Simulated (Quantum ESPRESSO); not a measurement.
# GaAs (F-43m): phonons against volume, part 3 of 7

Which modes of GaAs drive its thermal expansion?

Experimental results on record:
- volume expansion coefficient 16.2 1e-6/K, heat capacity C_P per formula unit 46.8 J/mol/K and bulk modulus 74.8 GPa near room temperature (given in “High-Throughput Prediction of Finite-Temperature Properties using the Quasi-Harmonic Approximation”, 2016, arXiv:1603.06924)

Quantum ESPRESSO 7.5; DFT LDA, scalar-relativistic, plane waves, GBRV ultrasoft pseudopotentials.

So far. Step 2 (A first coarse run): The start is under -2.5 GPa at this level and looks like an insulator or semiconductor on this mesh. Step 3 (Finding the static equilibrium): After the last step pw.x solved the final cell once more on a basis chosen for it, which moves the energy without moving the atoms.

## 4. Ground state at this cell

A tight ground state at this cell gives the energy of this member; its pressure is the stress at this cutoff, which can carry an offset from the finite basis.

File scf.in:

```
&CONTROL
  calculation = 'scf'
  prefix      = 'x'
  outdir      = './tmp'
  pseudo_dir  = './pseudo'
  tprnfor     = .true.
  tstress     = .true.
/
&SYSTEM
  ibrav       = 0
  nat         = 2
  ntyp        = 2
  ecutwfc     = 45.0
  ecutrho     = 270.0
  occupations = 'smearing'
  smearing    = 'gaussian'
  degauss     = 0.002
/
&ELECTRONS
  conv_thr         = 1.0d-12
  mixing_beta      = 0.7
  electron_maxstep = 100
/
ATOMIC_SPECIES
 Ga     69.7230  Ga.upf
 As     74.9216  As.upf
CELL_PARAMETERS angstrom
     0.000000000    2.801829667    2.801829667
     2.801829667    0.000000000    2.801829667
     2.801829667    2.801829667    0.000000000
ATOMIC_POSITIONS crystal
 Ga     0.000000000   0.000000000   0.000000000
 As     0.250000000   0.250000000   0.250000000
K_POINTS automatic
 12 12 12 0 0 0
```

On the command line:

```
$ OMP_NUM_THREADS=1 mpirun -n 4 pw.x -nk 4 -in scf.in > scf.out
```

Log:

```text
[banner, memory and clock lines left out]
Program PWSCF v.7.5

     Message from routine setup:
     using ibrav=0 with symmetry is DISCOURAGED, use correct ibrav instead

     G-vector sticks info

     bravais-lattice index     =            0
     lattice parameter (alat)  =       7.4878  a.u.
     unit-cell volume          =     296.8601 (a.u.)^3
     number of atoms/cell      =            2
     number of atomic types    =            2
     number of electrons       =        24.00
     number of Kohn-Sham states=           16
     kinetic-energy cutoff     =      45.0000  Ry
     charge density cutoff     =     270.0000  Ry
     scf convergence threshold =      1.0E-12
     mixing beta               =       0.7000
     number of iterations used =            8  plain     mixing
     Exchange-correlation= SLA  PZ   NOGX NOGC
                           (   1   1   0   0   0   0   0)

     celldm(1)=   7.487823  celldm(2)=   0.000000  celldm(3)=   0.000000
     celldm(4)=   0.000000  celldm(5)=   0.000000  celldm(6)=   0.000000

     crystal axes: (cart. coord. in units of alat)
               a(1) = (   0.000000   0.707107   0.707107 )
               a(2) = (   0.707107   0.000000   0.707107 )
               a(3) = (   0.707107   0.707107   0.000000 )

     reciprocal axes: (cart. coord. in units 2 pi/alat)
               b(1) = ( -0.707107  0.707107  0.707107 )
               b(2) = (  0.707107 -0.707107  0.707107 )
               b(3) = (  0.707107  0.707107 -0.707107 )

     PseudoPot. # 1 for Ga read from file:
     ./pseudo/Ga.upf
     Pseudo is Ultrasoft + core correction, Zval = 19.0
     Using radial grid of  871 points,  6 beta functions with:
                l(1) =   0
                l(2) =   0
                l(3) =   1
                l(4) =   1
                l(5) =   2
                l(6) =   2
     Q(r) pseudized with  8 coefficients,  rinner =    1.250   1.250   1.250
                                                       1.250   1.250

     PseudoPot. # 2 for As read from file:
     ./pseudo/As.upf
     Pseudo is Ultrasoft + core correction, Zval =  5.0
     Using radial grid of  875 points,  6 beta functions with:
                l(1) =   0
                l(2) =   0
                l(3) =   1
                l(4) =   1
                l(5) =   2
                l(6) =   2
     Q(r) pseudized with  8 coefficients,  rinner =    1.300   1.300   1.300
                                                       1.300   1.300

     atomic species   valence    mass     pseudopotential
     Ga               19.00    69.72300     Ga( 1.00)
     As                5.00    74.92160     As( 1.00)

     24 Sym. Ops. (no inversion) found

   Cartesian axes

     site n.     atom                  positions (alat units)
         1        Ga     tau(   1) = (   0.0000000   0.0000000   0.0000000  )
         2        As     tau(   2) = (   0.3535534   0.3535534   0.3535534  )

     number of k points=    72  Gaussian smearing, width (Ry)=  0.0020
                       cart. coord. in units 2pi/alat
        k(    1) = (   0.0000000   0.0000000   0.0000000), wk =   0.0011574
        k(    2) = (   0.0589256   0.0589256  -0.0589256), wk =   0.0092593
        k(    3) = (   0.1178511   0.1178511  -0.1178511), wk =   0.0092593
        k(    4) = (   0.1767767   0.1767767  -0.1767767), wk =   0.0092593
        k(    5) = (   0.2357023   0.2357023  -0.2357023), wk =   0.0092593
        k(    6) = (   0.2946278   0.2946278  -0.2946278), wk =   0.0092593
        k(    7) = (  -0.3535534  -0.3535534   0.3535534), wk =   0.0046296
        k(    8) = (   0.1178511   0.0000000  -0.0000000), wk =   0.0069444
        k(    9) = (   0.1767767   0.0589256  -0.0589256), wk =   0.0277778
        k(   10) = (   0.2357023   0.1178511  -0.1178511), wk =   0.0277778
        k(   11) = (   0.2946278   0.1767767  -0.1767767), wk =   0.0277778
        k(   12) = (   0.3535534   0.2357023  -0.2357023), wk =   0.0277778
        k(   13) = (  -0.2946278  -0.4124790   0.4124790), wk =   0.0277778
        k(   14) = (  -0.2357023  -0.3535534   0.3535534), wk =   0.0277778
        k(   15) = (  -0.1767767  -0.2946278   0.2946278), wk =   0.0277778
        k(   16) = (  -0.1178511  -0.2357023   0.2357023), wk =   0.0277778
[...]
k(   65) = (  -0.2357023  -0.4714045   0.7071068), wk =   0.0277778
        k(   66) = (  -0.1767767  -0.4124790   0.6481812), wk =   0.0555556
        k(   67) = (  -0.1178511  -0.3535534   0.5892557), wk =   0.0277778
        k(   68) = (  -0.1178511  -0.4714045   0.7071068), wk =   0.0277778
        k(   69) = (  -0.0589256  -0.4124790   0.6481812), wk =   0.0555556
        k(   70) = (   0.0000000  -0.3535534   0.5892557), wk =   0.0277778
        k(   71) = (  -0.7071068   0.2357023   0.0000000), wk =   0.0138889
        k(   72) = (  -0.7071068   0.3535534   0.0000000), wk =   0.0069444

     Dense  grid:    22219 G-vectors     FFT dimensions: (  40,  40,  40)

     Smooth grid:    12039 G-vectors     FFT dimensions: (  32,  32,  32)

     Initial potential from superposition of free atoms

     starting charge      22.9998, renormalised to      24.0000
     Starting wfcs are   16 randomized atomic wfcs

     per-process dynamical memory:    36.2 Mb

     Self-consistent Calculation

     iteration #  1     ecut=    45.00 Ry     beta= 0.70
     Davidson diagonalization with overlap
     ethr =  1.00E-02,  avg # of iterations =  4.1

     total energy              =    -450.32655868 Ry
     estimated scf accuracy    <       6.82029241 Ry

     iteration #  2     ecut=    45.00 Ry     beta= 0.70
     Davidson diagonalization with overlap
     ethr =  1.00E-02,  avg # of iterations =  3.0

     total energy              =    -454.05810930 Ry
     estimated scf accuracy    <       6.87627701 Ry

     iteration #  3     ecut=    45.00 Ry     beta= 0.70
     Davidson diagonalization with overlap
     ethr =  1.00E-02,  avg # of iterations =  2.0

     total energy              =    -454.85781688 Ry
     estimated scf accuracy    <       0.43289477 Ry

     iteration #  4     ecut=    45.00 Ry     beta= 0.70
     Davidson diagonalization with overlap
     ethr =  1.80E-03,  avg # of iterations =  1.0

     total energy              =    -454.80240463 Ry
     estimated scf accuracy    <       0.14033724 Ry

     iteration #  5     ecut=    45.00 Ry     beta= 0.70
     Davidson diagonalization with overlap
     ethr =  5.85E-04,  avg # of iterations =  2.0

     total energy              =    -454.82508314 Ry
     estimated scf accuracy    <       0.00304733 Ry

[...]
k = 0.0589 0.0589-0.0589 (  1462 PWs)   bands (ev):

   -86.6738 -86.6737 -86.6737  -7.5778  -7.5687  -7.5687  -7.4837  -7.4837
    -5.5836   6.0615   7.1960   7.1960   8.6643  11.1624  11.1828  11.1828

          k = 0.1179 0.1179-0.1179 (  1495 PWs)   bands (ev):

   -86.6745 -86.6739 -86.6739  -7.5966  -7.5639  -7.5639  -7.4838  -7.4838
    -5.3349   4.5236   6.9165   6.9165   8.9113  11.5739  11.5739  11.9777

          k = 0.1768 0.1768-0.1768 (  1507 PWs)   bands (ev):

   -86.6745 -86.6742 -86.6742  -7.6199  -7.5581  -7.5581  -7.4832  -7.4832
    -4.9470   3.0566   6.6075   6.6075   8.7039  11.8967  11.8967  13.2673

          k = 0.2357 0.2357-0.2357 (  1501 PWs)   bands (ev):

   -86.6744 -86.6741 -86.6741  -7.6410  -7.5531  -7.5531  -7.4817  -7.4817
    -4.4709   1.7777   6.3509   6.3509   8.4576  11.9885  11.9885  14.5439

          k = 0.2946 0.2946-0.2946 (  1498 PWs)   bands (ev):

   -86.6744 -86.6741 -86.6741  -7.6555  -7.5501  -7.5501  -7.4800  -7.4800
    -4.0212   0.8354   6.1860   6.1860   8.2912  11.9465  11.9465  14.9592

          k =-0.3536-0.3536 0.3536 (  1502 PWs)   bands (ev):

   -86.6747 -86.6740 -86.6740  -7.6606  -7.5491  -7.5491  -7.4792  -7.4792
    -3.8187   0.4670   6.1295   6.1295   8.2338  11.9155  11.9155  14.9397

          k = 0.1179 0.0000-0.0000 (  1471 PWs)   bands (ev):

   -86.6740 -86.6737 -86.6737  -7.5821  -7.5670  -7.5670  -7.4850  -7.4826
    -5.5552   6.0151   6.9643   6.9643   9.0742  10.6255  11.4952  11.4952

          k = 0.1768 0.0589-0.0589 (  1491 PWs)   bands (ev):

[...]
k = 0.2357 0.1179-0.1179 (  1505 PWs)   bands (ev):

[...]
k = 0.2946 0.1768-0.1768 (  1505 PWs)   bands (ev):

[...]
k = 0.3536 0.2357-0.2357 (  1512 PWs)   bands (ev):

[...]
k =-0.2946-0.4125 0.4125 (  1508 PWs)   bands (ev):

[...]
k =-0.2357-0.3536 0.3536 (  1506 PWs)   bands (ev):

[...]
k =-0.1768-0.2946 0.2946 (  1507 PWs)   bands (ev):

[...]
k =-0.1179-0.2357 0.2357 (  1507 PWs)   bands (ev):

[...]
k =-0.0589-0.1768 0.1768 (  1499 PWs)   bands (ev):

[...]
k =-0.0000-0.1179 0.1179 (  1496 PWs)   bands (ev):

[...]
k = 0.2357 0.0000-0.0000 (  1507 PWs)   bands (ev):

[...]
k = 0.2946 0.0589-0.0589 (  1504 PWs)   bands (ev):

[...]
k = 0.3536 0.1179-0.1179 (  1516 PWs)   bands (ev):

[...]
k = 0.4125 0.1768-0.1768 (  1509 PWs)   bands (ev):

[...]
k =-0.2357-0.4714 0.4714 (  1517 PWs)   bands (ev):

[...]
k =-0.1768-0.4125 0.4125 (  1510 PWs)   bands (ev):

[...]
k =-0.1179-0.3536 0.3536 (  1509 PWs)   bands (ev):

[...]
k =-0.0589-0.2946 0.2946 (  1518 PWs)   bands (ev):

[...]
k = 0.0000-0.2357 0.2357 (  1502 PWs)   bands (ev):

[...]
k = 0.3536 0.0000 0.0000 (  1491 PWs)   bands (ev):

[...]
k = 0.4125 0.0589-0.0589 (  1515 PWs)   bands (ev):

[...]
k = 0.4714 0.1179-0.1179 (  1505 PWs)   bands (ev):

[...]
k =-0.1768-0.5303 0.5303 (  1515 PWs)   bands (ev):

[...]
k =-0.1179-0.4714 0.4714 (  1518 PWs)   bands (ev):

[...]
k =-0.0589-0.4125 0.4125 (  1515 PWs)   bands (ev):

[...]
k = 0.0000-0.3536 0.3536 (  1522 PWs)   bands (ev):

[...]
k = 0.4714 0.0000-0.0000 (  1527 PWs)   bands (ev):

[...]
k = 0.5303 0.0589-0.0589 (  1520 PWs)   bands (ev):

[...]
k =-0.1179-0.5893 0.5893 (  1511 PWs)   bands (ev):

[...]
k =-0.0589-0.5303 0.5303 (  1515 PWs)   bands (ev):

[...]
k = 0.5893 0.0000-0.0000 (  1524 PWs)   bands (ev):

[...]
k = 0.0000-0.5893 0.5893 (  1518 PWs)   bands (ev):

[...]
k =-0.7071 0.0000 0.0000 (  1524 PWs)   bands (ev):

[...]
k = 0.2357 0.1179 0.0000 (  1502 PWs)   bands (ev):

[...]
k = 0.2946 0.1768-0.0589 (  1510 PWs)   bands (ev):

[...]
k = 0.3536 0.2357-0.1179 (  1517 PWs)   bands (ev):

[...]
k = 0.3536 0.1179 0.0000 (  1507 PWs)   bands (ev):

[...]
k = 0.4125 0.1768-0.0589 (  1516 PWs)   bands (ev):

[...]
k = 0.0000-0.2357 0.3536 (  1522 PWs)   bands (ev):

[...]
k = 0.4714 0.1179-0.0000 (  1522 PWs)   bands (ev):

[...]
k = 0.0000-0.3536 0.4714 (  1511 PWs)   bands (ev):

[...]
k =-0.1179-0.5893 0.7071 (  1523 PWs)   bands (ev):

[...]
k =-0.0589-0.5303 0.6482 (  1520 PWs)   bands (ev):

[...]
k =-0.0000-0.4714 0.5893 (  1520 PWs)   bands (ev):

[...]
k =-0.7071 0.1179-0.0000 (  1532 PWs)   bands (ev):

[...]
k =-0.2357-0.4714 0.7071 (  1508 PWs)   bands (ev):

[...]
k =-0.1768-0.4125 0.6482 (  1519 PWs)   bands (ev):

[...]
k =-0.1179-0.3536 0.5893 (  1518 PWs)   bands (ev):

[...]
k =-0.1179-0.4714 0.7071 (  1523 PWs)   bands (ev):

[...]
k =-0.0589-0.4125 0.6482 (  1516 PWs)   bands (ev):

   -86.6745 -86.6744 -86.6743  -7.6794  -7.5360  -7.5227  -7.4965  -7.4781
    -3.0607   0.5438   3.4789   4.2405  10.8345  12.0236  13.0044  14.4109

          k = 0.0000-0.3536 0.5893 (  1519 PWs)   bands (ev):

   -86.6745 -86.6745 -86.6743  -7.6768  -7.5383  -7.5243  -7.4944  -7.4795
    -3.1320   0.6232   3.3634   4.4510  11.0655  12.3791  12.6445  14.2987

          k =-0.7071 0.2357 0.0000 (  1522 PWs)   bands (ev):

   -86.6747 -86.6745 -86.6742  -7.6838  -7.5310  -7.5208  -7.5004  -7.4755
    -2.9959   0.4424   3.8279   3.9672  10.4915  10.7224  14.4521  14.7413

          k =-0.7071 0.3536 0.0000 (  1540 PWs)   bands (ev):

   -86.6747 -86.6747 -86.6746  -7.6800  -7.5364  -7.5215  -7.4959  -7.4790
    -2.9794   0.4960   3.6279   3.8159  11.9651  11.9772  12.7153  13.2814

     the Fermi energy is     7.6412 ev

!    total energy              =    -454.82633579 Ry
     estimated scf accuracy    <          1.9E-14 Ry
     smearing contrib. (-TS)   =      -0.00000000 Ry
     internal energy E=F+TS    =    -454.82633579 Ry

     The total energy is F=E-TS. E is the sum of the following terms:
     one-electron contribution =    -404.51991366 Ry
     hartree contribution      =     210.11792226 Ry
     xc contribution           =     -78.91000321 Ry
     ewald contribution        =    -181.51434117 Ry

     convergence has been achieved in  16 iterations

     Forces acting on atoms (cartesian axes, Ry/au):

     atom    1 type  1   force =     0.00000000   -0.00000000   -0.00000000
     atom    2 type  2   force =    -0.00000000    0.00000000    0.00000000

     Total force =     0.000000     Total SCF correction =     0.000000

     Computing stress (Cartesian axis) and pressure

          total   stress  (Ry/bohr**3)                   (kbar)     P=       -0.37
  -0.00000251   0.00000000   0.00000000           -0.37        0.00        0.00
   0.00000000  -0.00000251   0.00000000            0.00       -0.37        0.00
   0.00000000   0.00000000  -0.00000251            0.00        0.00       -0.37

     XML data file, charge density, pseudopotentials, collected wavefunctions
```

Run time: 16 s. Hardware: 4 MPI ranks of Intel Xeon Platinum 8488C (Sapphire Rapids), shared host.

On a basis chosen for the relaxed cell the pressure is -0.037 GPa, small enough for phonons.

(Continued in part 4 of 7.)

[Logs are printed without paths, hosts, clocks, repeated set-up lines and the standing remarks that a program may print on its own settings, such as how far it seeks lower states.]

[Hosts, paths, dates, database ids (printed as entryN), source tags and the programs' standing remarks are cut or masked in the printed files.]

[A step with changed settings may run another functional than the one named; its input shows which.]

[Of the runs on displaced cells, only some may be shown.]
